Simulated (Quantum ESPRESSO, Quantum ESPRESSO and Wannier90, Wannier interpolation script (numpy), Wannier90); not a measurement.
## Pt: Hall response under strain

Aim: follow the Hall conductivities of Pt as the cell is strained.

Method: PBE, plane waves, spinors with spin–orbit coupling; Wannier interpolation, in Quantum ESPRESSO and Wannier90.

Most raw output is cut from this account.

## 1. The starting structure

The structure is cubic, space group Fm-3m (No. 225). The conventional cell has a = 3.922 Å, b = 3.922 Å, c = 3.922 Å, α = 90.00°, β = 90.00°, γ = 90.00°. Pt has 12 Pt at 2.77 Å nearest.

The cell is taken from the Crystallography Open Database. 

## 2. The state with spin–orbit coupling, Quantum ESPRESSO

A spin Hall current needs spin–orbit coupling here, so the states are spinors from the start. The run fixes the density and the energy scale for the windows of the Wannier step.

Input file scf.in:

```
&control
  calculation = 'scf', prefix = 'w', outdir = './tmp', pseudo_dir = './pseudo'
/
&system
  ibrav = 0, nat = 1, ntyp = 1
  ecutwfc = 71
  occupations = 'smearing', smearing = 'fd', degauss = 0.003675
  nbnd = 29
  noncolin = .true., lspinorb = .true.
/
&electrons
  conv_thr = 1e-09, mixing_beta = 0.4, mixing_mode = 'plain', electron_maxstep = 100
/
CELL_PARAMETERS angstrom
 0.00000000 1.96090000 1.96090000
 1.96090000 0.00000000 1.96090000
 1.96090000 1.96090000 0.00000000
ATOMIC_SPECIES
 Pt 1.0 Pt.upf
ATOMIC_POSITIONS crystal
 Pt 0.00000000 0.00000000 0.00000000
K_POINTS automatic
 9 9 9 0 0 0
```

Launch:

```bash
OMP_NUM_THREADS=1 mpirun -n 4 pw.x -nk 4 -in scf.in > scf.out
```

It took 8.5 s on 4 MPI ranks of Intel Xeon Platinum 8488C (Sapphire Rapids), shared host; 33 s of CPU time.

Numbers from this step:

| Item | Value |
| --- | --- |
| Fermi energy | 23.65 eV |

The run, held to time reversal, converged; its Fermi energy lies at 23.65 eV on this program's zero.

## 3. Non-self-consistent run

This interface needs every point of a uniform mesh, without symmetry, and many empty states for the outer window.

Input file nscf.in:

```
&control
  calculation = 'nscf', prefix = 'w', outdir = './tmp', pseudo_dir = './pseudo', verbosity = 'low'
/
&system
  ibrav = 0, nat = 1, ntyp = 1
  ecutwfc = 71
  occupations = 'smearing', smearing = 'fd', degauss = 0.003675
  nbnd = 46
  noncolin = .true., lspinorb = .true.
  nosym = .true., noinv = .true.
/
&electrons
  conv_thr = 1e-09, mixing_beta = 0.4, mixing_mode = 'plain', electron_maxstep = 100, diago_full_acc = .true.
/
CELL_PARAMETERS angstrom
 0.00000000 1.96090000 1.96090000
 1.96090000 0.00000000 1.96090000
 1.96090000 1.96090000 0.00000000
ATOMIC_SPECIES
 Pt 1.0 Pt.upf
ATOMIC_POSITIONS crystal
 Pt 0.00000000 0.00000000 0.00000000
K_POINTS crystal
216
 0.0000000000 0.0000000000 0.0000000000 0.00462963
 0.0000000000 0.0000000000 0.1666666667 0.00462963
 0.0000000000 0.0000000000 0.3333333333 0.00462963
 ... (the rest of the uniform mesh)
```

Launch:

```bash
OMP_NUM_THREADS=1 mpirun -n 4 pw.x -nk 4 -in nscf.in > nscf.out
```

Wall time 48 s (4 MPI ranks).

## 4. Overlaps, projections and spin matrices

Overlaps between neighbouring points give spreads and the position operator; the spin matrices serve the spin current.

Input file pw2wan.in:

```
&inputpp
  outdir = './tmp', prefix = 'w', seedname = 'w'
  write_mmn = .true., write_amn = .true., write_spn = .true., spn_formatted = .true.
/
```

Launch:

```bash
OMP_NUM_THREADS=1 mpirun -n 4 pw2wannier90.x -in pw2wan.in > pw2wannier90.out
```

It took 16 s on 4 MPI ranks.

## 5. Wannier90

The subspace is chosen for smoothness across the zone with the frozen states kept; with no localisation steps the functions are the projections of the trial orbitals on that subspace.

Input file w.win:

```
num_wann = 18
num_bands = 38
exclude_bands = 1-8
dis_win_max = 64.78
dis_froz_max = 26.65
dis_num_iter = 100
dis_conv_tol = 1e-7
dis_mix_ratio = 0.8
num_iter = 0
conv_tol = 1e-6
conv_window = 4
num_print_cycles = 50
guiding_centres = true
spinors = true
spn_formatted = true
write_u_matrices = true
begin projections
f=0.000000,0.000000,0.000000:s;p;d
end projections
begin unit_cell_cart
ang
 0.00000000 1.96090000 1.96090000
 1.96090000 0.00000000 1.96090000
 1.96090000 1.96090000 0.00000000
end unit_cell_cart
begin atoms_frac
Pt 0.00000000 0.00000000 0.00000000
end atoms_frac
mp_grid = 6 6 6
begin kpoints
 0.0000000000 0.0000000000 0.0000000000
 0.0000000000 0.0000000000 0.1666666667
 0.0000000000 0.0000000000 0.3333333333
 ... (the rest of the uniform mesh)
end kpoints
```

Launch:

```bash
OMP_NUM_THREADS=1 mpirun -n 4 wannier90.x w > wannier90.out
```

Read from the output:

| Property | Result |
| --- | --- |
| gauge-invariant spread | 14.10 Å² |
| diagonal spread | 0.001628 Å² |
| off-diagonal spread | 10.16 Å² |
| total spread | 24.26 Å² |

Interpolated by postw90 (geninterp) along a path through the zone, the model misses the run's bands near the Fermi energy by 5.5 meV r.m.s. (24 meV at most).

## 6. Berry-phase sums

The spin Berry curvature peaks sharply where spin–orbit coupling splits states near the Fermi energy, so the sum is repeated on finer meshes, and a temperature smooths the occupation step.

A script takes Wannier90's subspace and gauge as they are, with no iterations of its own, and reads the exact spin matrices. Pairs of states closer than 0.02 eV are damped in the spin and orbital sums (the key broadening serves the optics alone). Meshes are rounded to multiples of the Wannier mesh, and the results are averaged over the point group, which imposes its zeros and equalities. 

Input file berry.in:

```
seed = w
model = wannier90
reduce_mesh = true
fermi_energy = 23.64831
temperature = 300
threads = 4
electrons = 10
meshes = 42 42 42  90 90 90  138 138 138
outer_window = 13.17 64.78
frozen_window = 13.17 26.65
broadening = 0.05
```

Launch:

```bash
python berry.py berry.in
```

The job ended after 34 s (4 threads; peak memory 0.26 GiB; 2 min of CPU time).

Counting electrons on the dense mesh moves the Fermi energy by +23 meV from the typed one; the mesh and smearing of the self-consistent run and the miss of the model all enter. All sums of the script use the moved value.

The model follows the run's bands within 1.5 eV of the Fermi energy to 5.5 meV r.m.s. and 24 meV at worst, inside the 50 and 400 meV that were set as limits.

On the meshes from coarse to fine the spin Hall component z:xy at 300 K reads 2162, 2162 and 2162 (hbar/e) S/cm. The last step changes it by under 1 %, so at the Fermi energy the sum has settled for this model.

T = 300 K, mesh [138, 138, 138]. Spin Hall conductivity, z:xy = x:yz = y:zx against shift of the Fermi energy, zero at the neutral filling:

shift of the Fermi energy (eV), spin Hall conductivity, z:xy = x:yz = y:zx ((hbar/e) S/cm) and a bar from the least value:
```
    -1.50       -423 
    -1.40       -230 ##
    -1.35       -166 ###
    -1.25        -52 ####
    -1.20          5 #####
    -1.10        124 ######
    -1.00        249 ########
    -0.95        306 ########
    -0.85        405 ##########
    -0.75        524 ###########
    -0.70        589 ############
    -0.60        726 #############
    -0.55        796 ##############
    -0.45        938 ################
    -0.35       1114 ##################
    -0.30       1243 ###################
    -0.20       1593 #######################
    -0.10       1947 ###########################
    -0.05       2081 #############################
     0.00       2162 ##############################
     0.05       2186 ##############################
     0.10       2172 ##############################
     0.20       2081 #############################
     0.30       1945 ###########################
     0.35       1865 ##########################
     0.45       1695 ########################
     0.55       1527 ######################
     0.60       1446 #####################
     0.70       1292 ####################
     0.75       1219 ###################
     0.85       1069 #################
     0.95        932 ################
     1.00        880 ###############
     1.10        796 ##############
     1.20        731 #############
     1.25        703 #############
     1.35        651 ############
     1.40        628 ############
     1.50        587 ############
```

## 7. Self-consistent run, Quantum ESPRESSO

The cell is changed (axial strain -0.040, counted from the unstrained cell), and the chain is run anew.

The cell differs from the one that the last finished run ended in (a 2.773 → 2.748 Å, b 2.773 → 2.748 Å, c 2.773 → 2.830 Å, α 60.0 → 59.0°, β 60.0 → 59.0°, γ 60.0 → 62.0°).

scf.in, as its differences from that of step 2:

```diff
@@ -14,5 +14,5 @@
 CELL_PARAMETERS angstrom
- 0.00000000 1.96090000 1.96090000
- 1.96090000 0.00000000 1.96090000
- 1.96090000 1.96090000 0.00000000
+ 0.00000000 2.00133518 1.88246400
+ 2.00133518 0.00000000 1.88246400
+ 2.00133518 2.00133518 0.00000000
 ATOMIC_SPECIES
```

Launch:

```bash
OMP_NUM_THREADS=1 mpirun -n 4 pw.x -nk 4 -in scf.in > scf.out
```

Wall time 16 s (4 MPI ranks).

Read from the output:

- Fermi energy: 23.64 eV

The run, held to time reversal, converged; its Fermi energy lies at 23.64 eV on this program's zero.

## 8. Wannier90

Wannier90 is run for this member, with no localisation steps.

w.win, as its differences from that of step 5:

```diff
@@ -3,4 +3,4 @@
 exclude_bands = 1-8
-dis_win_max = 64.78
-dis_froz_max = 26.65
+dis_win_max = 65.12
+dis_froz_max = 26.64
 dis_num_iter = 100
@@ -21,5 +21,5 @@
 ang
- 0.00000000 1.96090000 1.96090000
- 1.96090000 0.00000000 1.96090000
- 1.96090000 1.96090000 0.00000000
+ 0.00000000 2.00133518 1.88246400
+ 2.00133518 0.00000000 1.88246400
+ 2.00133518 2.00133518 0.00000000
 end unit_cell_cart
```

Launch:

```bash
OMP_NUM_THREADS=1 mpirun -n 4 wannier90.x w > wannier90.out
```

Read from the output:

| Quantity | Value |
| --- | --- |
| gauge-invariant spread | 14.13 Å² |
| diagonal spread | 0.001114 Å² |
| off-diagonal spread | 10.11 Å² |
| total spread | 24.24 Å² |

Interpolated by postw90 (geninterp) along a path through the zone, the model misses the run's bands near the Fermi energy by 4.8 meV r.m.s. (21 meV at most).

## 9. Sums over the zone

The same sums are made on Wannier90's model.

Input file berry.in:

```
seed = w
model = wannier90
reduce_mesh = true
fermi_energy = 23.63942
temperature = 300
threads = 4
electrons = 10
meshes = 36 36 36  72 72 72  114 114 114
outer_window = 13.17 65.12
frozen_window = 13.17 26.64
broadening = 0.05
```

Launch:

```bash
python berry.py berry.in
```

Wall time 34 s (4 threads); peak memory 0.33 GiB.

The model follows the run's bands within 1.5 eV of the Fermi energy to 4.8 meV r.m.s. and 21 meV at worst, inside the 50 and 400 meV that were set as limits.

On the meshes from coarse to fine the spin Hall component z:xy at 300 K reads 2260, 2258 and 2258 (hbar/e) S/cm. The last step changes it by under 1 %, so at the Fermi energy the sum has settled for this model.

## 10. The other members

The remaining members follow the same steps, on meshes that follow the cell. Their meshes and the values on the three meshes of the zone sum are listed; a run whose values don't stand shows the reason.

| run | SCF mesh | Wannier mesh | finest sum | spin Hall value on the three meshes |
| --- | --- | --- | --- | --- |
| axial strain -0.030 | 9×9×9 | 6×6×6 | 114×114×114 | 2259, 2260, 2260 |
| axial strain -0.020 | 9×9×9 | 6×6×6 | 114×114×114 | 2249, 2249, 2249 |
| axial strain -0.010 | 9×9×9 | 6×6×6 | 114×114×114 | 2221, 2221, 2219 |
| axial strain +0.010 | 9×9×9 | 6×6×6 | 114×114×114 | 2095, 2096, 2094 |
| axial strain +0.020 | 9×9×9 | 6×6×6 | 114×114×114 | 2014, 2014, 2014 |
| axial strain +0.030 | 9×9×9 | 6×6×6 | 114×114×114 | 1920, 1919, 1919 |
| axial strain +0.040 | 9×9×9 | 6×6×6 | 114×114×114 | 1823, 1822, 1823 |

## 11. Side by side

| run | spin Hall conductivity ((hbar/e) S/cm) | miss along the path near the Fermi energy, r.m.s. (eV) |
| --- | --- | --- |
| unstrained | 2162 | 0.0055 |
| axial strain -0.040 | 2258 | 0.0048 |
| axial strain -0.030 | 2260 | 0.0066 |
| axial strain -0.020 | 2249 | 0.0037 |
| axial strain -0.010 | 2219 | 0.0042 |
| axial strain +0.010 | 2094 | 0.0081 |
| axial strain +0.020 | 2014 | 0.0083 |
| axial strain +0.030 | 1919 | 0.0091 |
| axial strain +0.040 | 1823 | 0.0093 |

The runs together, line z:xy. The spin Hall conductivity, z:xy by shift of the Fermi energy, zero at the neutral filling; values in (hbar/e) S/cm:

| shift of the Fermi energy (eV) | unstrained | axial strain -0.040 | axial strain -0.030 | axial strain -0.020 | axial strain -0.010 | axial strain +0.010 |
| --- | --- | --- | --- | --- | --- | --- |
| -1.50 | -423 | 117 | 68 | -35 | -184 | -612 |
| -1.40 | -230 | 178 | 134 | 46.2 | -89.3 | -357 |
| -1.25 | -51.5 | 271 | 205 | 145 | 43.6 | -141 |
| -1.15 | 63.5 | 334 | 263 | 218 | 148 | -19.9 |
| -1.00 | 249 | 469 | 401 | 343 | 298 | 170 |
| -0.90 | 355 | 590 | 516 | 452 | 392 | 309 |
| -0.80 | 462 | 735 | 655 | 581 | 509 | 434 |
| -0.65 | 657 | 952 | 868 | 788 | 711 | 609 |
| -0.55 | 796 | 1107 | 1016 | 932 | 854 | 743 |
| -0.40 | 1016 | 1386 | 1281 | 1184 | 1092 | 956 |
| -0.30 | 1243 | 1628 | 1530 | 1434 | 1337 | 1173 |
| -0.20 | 1593 | 1894 | 1830 | 1758 | 1676 | 1522 |
| -0.05 | 2081 | 2207 | 2197 | 2177 | 2141 | 2013 |
| 0.00 | 2162 | 2258 | 2260 | 2249 | 2219 | 2094 |
| 0.05 | 2186 | 2269 | 2277 | 2270 | 2242 | 2124 |
| 0.20 | 2081 | 2145 | 2154 | 2145 | 2125 | 2032 |
| 0.30 | 1945 | 1982 | 1995 | 1992 | 1981 | 1905 |
| 0.40 | 1781 | 1781 | 1808 | 1810 | 1807 | 1752 |
| 0.55 | 1527 | 1458 | 1513 | 1517 | 1533 | 1516 |
| 0.65 | 1367 | 1268 | 1298 | 1341 | 1360 | 1371 |
| 0.80 | 1148 | 1026 | 1047 | 1060 | 1095 | 1186 |
| 0.90 | 989 | 899 | 915 | 926 | 957 | 1064 |
| 1.00 | 880 | 796 | 808 | 820 | 854 | 902 |
| 1.15 | 762 | 696 | 712 | 723 | 745 | 784 |
| 1.25 | 703 | 644 | 656 | 666 | 686 | 726 |
| 1.40 | 628 | 572 | 582 | 590 | 609 | 652 |
| 1.50 | 587 | 531 | 540 | 547 | 565 | 605 |

The three components z:xy, x:yz and y:zx, in (ħ/e) S/cm:

| run | z:xy | x:yz | y:zx |
| --- | --- | --- | --- |
| unstrained | 2162 | 2162 | 2162 |
| axial strain -0.040 | 2258 | 1939 | 1973 |
| axial strain -0.030 | 2260 | 2002 | 2030 |
| axial strain -0.020 | 2249 | 2064 | 2083 |
| axial strain -0.010 | 2219 | 2118 | 2127 |
| axial strain +0.010 | 2094 | 2192 | 2180 |
| axial strain +0.020 | 2014 | 2206 | 2184 |
| axial strain +0.030 | 1919 | 2211 | 2183 |
| axial strain +0.040 | 1823 | 2212 | 2176 |

## 12. A law for the trend

If no state crosses the Fermi energy abruptly, the value should move smoothly with the strain ε, and a parabola σ = c0 + c1 ε + c2 ε² should hold the slope and its change. Runs flagged as in doubt, or whose last mesh step exceeds 10 %, are not used. The run “axial strain -0.020” is left out of the fit.

| ε | computed ((hbar/e) S/cm) | fit | residual |
| --- | --- | --- | --- |
| -0.040 | 2258 | 2261 | -3 |
| -0.030 | 2260 | 2259 | 1 |
| -0.010 | 2219 | 2209 | 10 |
| 0.000 | 2162 | 2161 | 1 |
| 0.010 | 2094 | 2098 | -4 |
| 0.020 | 2014 | 2019 | -5 |
| 0.030 | 1919 | 1925 | -6 |
| 0.040 | 1823 | 1815 | 8 |

Least squares gives c0 = 2161, c1 = -5573 and c2 = -76710 (hbar/e) S/cm, with an r.m.s. residual of 5.5. At ε = -0.020 the fit gives (2161) + (-5573) × (-0.020) + (-76710) × (-0.020)² = 2242, and the run left out has 2249.

## 13. Outcome

| Item | Value |
| --- | --- |
| spin Hall conductivity z:xy, unstrained | 2162 (hbar/e) S/cm |
| spin Hall conductivity z:xy, axial strain -0.040 | 2258 (hbar/e) S/cm |
| spin Hall conductivity z:xy, axial strain -0.030 | 2260 (hbar/e) S/cm |
| spin Hall conductivity z:xy, axial strain -0.020 | 2249 (hbar/e) S/cm |
| spin Hall conductivity z:xy, axial strain -0.010 | 2219 (hbar/e) S/cm |
| spin Hall conductivity z:xy, axial strain +0.010 | 2094 (hbar/e) S/cm |
| spin Hall conductivity z:xy, axial strain +0.020 | 2014 (hbar/e) S/cm |
| spin Hall conductivity z:xy, axial strain +0.030 | 1919 (hbar/e) S/cm |
| spin Hall conductivity z:xy, axial strain +0.040 | 1823 (hbar/e) S/cm |

The component that moves most, z:xy, spans 1823 to 2260 (ħ/e) S/cm over the 9 runs whose values stand. The fit misses the run left out by 7 (hbar/e) S/cm, against a spread of 437 over the series. All runs share the errors of the recipe, which such a test can't show. The non-self-consistent and interface steps are shown for the first run alone. Axial strain changes the main axis by the stated share at fixed volume. Only the intrinsic part is computed; wherever there are carriers, scattering adds side-jump and skew parts of either sign.

[Logs and program files are shortened in this print: banners, set-up blocks, solver, clock and traceback lines can be left out without a mark of their own.]

[Logs are printed without paths, hosts, clocks, repeated set-up lines and the standing remarks that a program may print on its own settings, such as how far it seeks lower states.]

[Hosts, paths, dates, database ids (printed as entryN), source tags and the programs' standing remarks are cut or masked in the printed files.]

[Where a cell is said to come from a database of computed structures, the database is the Materials Project.]

[Lattice constants of own cells that a recipe calls measured were typed without a cited source.]

[This study's Quantum ESPRESSO runs used version 7.5.]
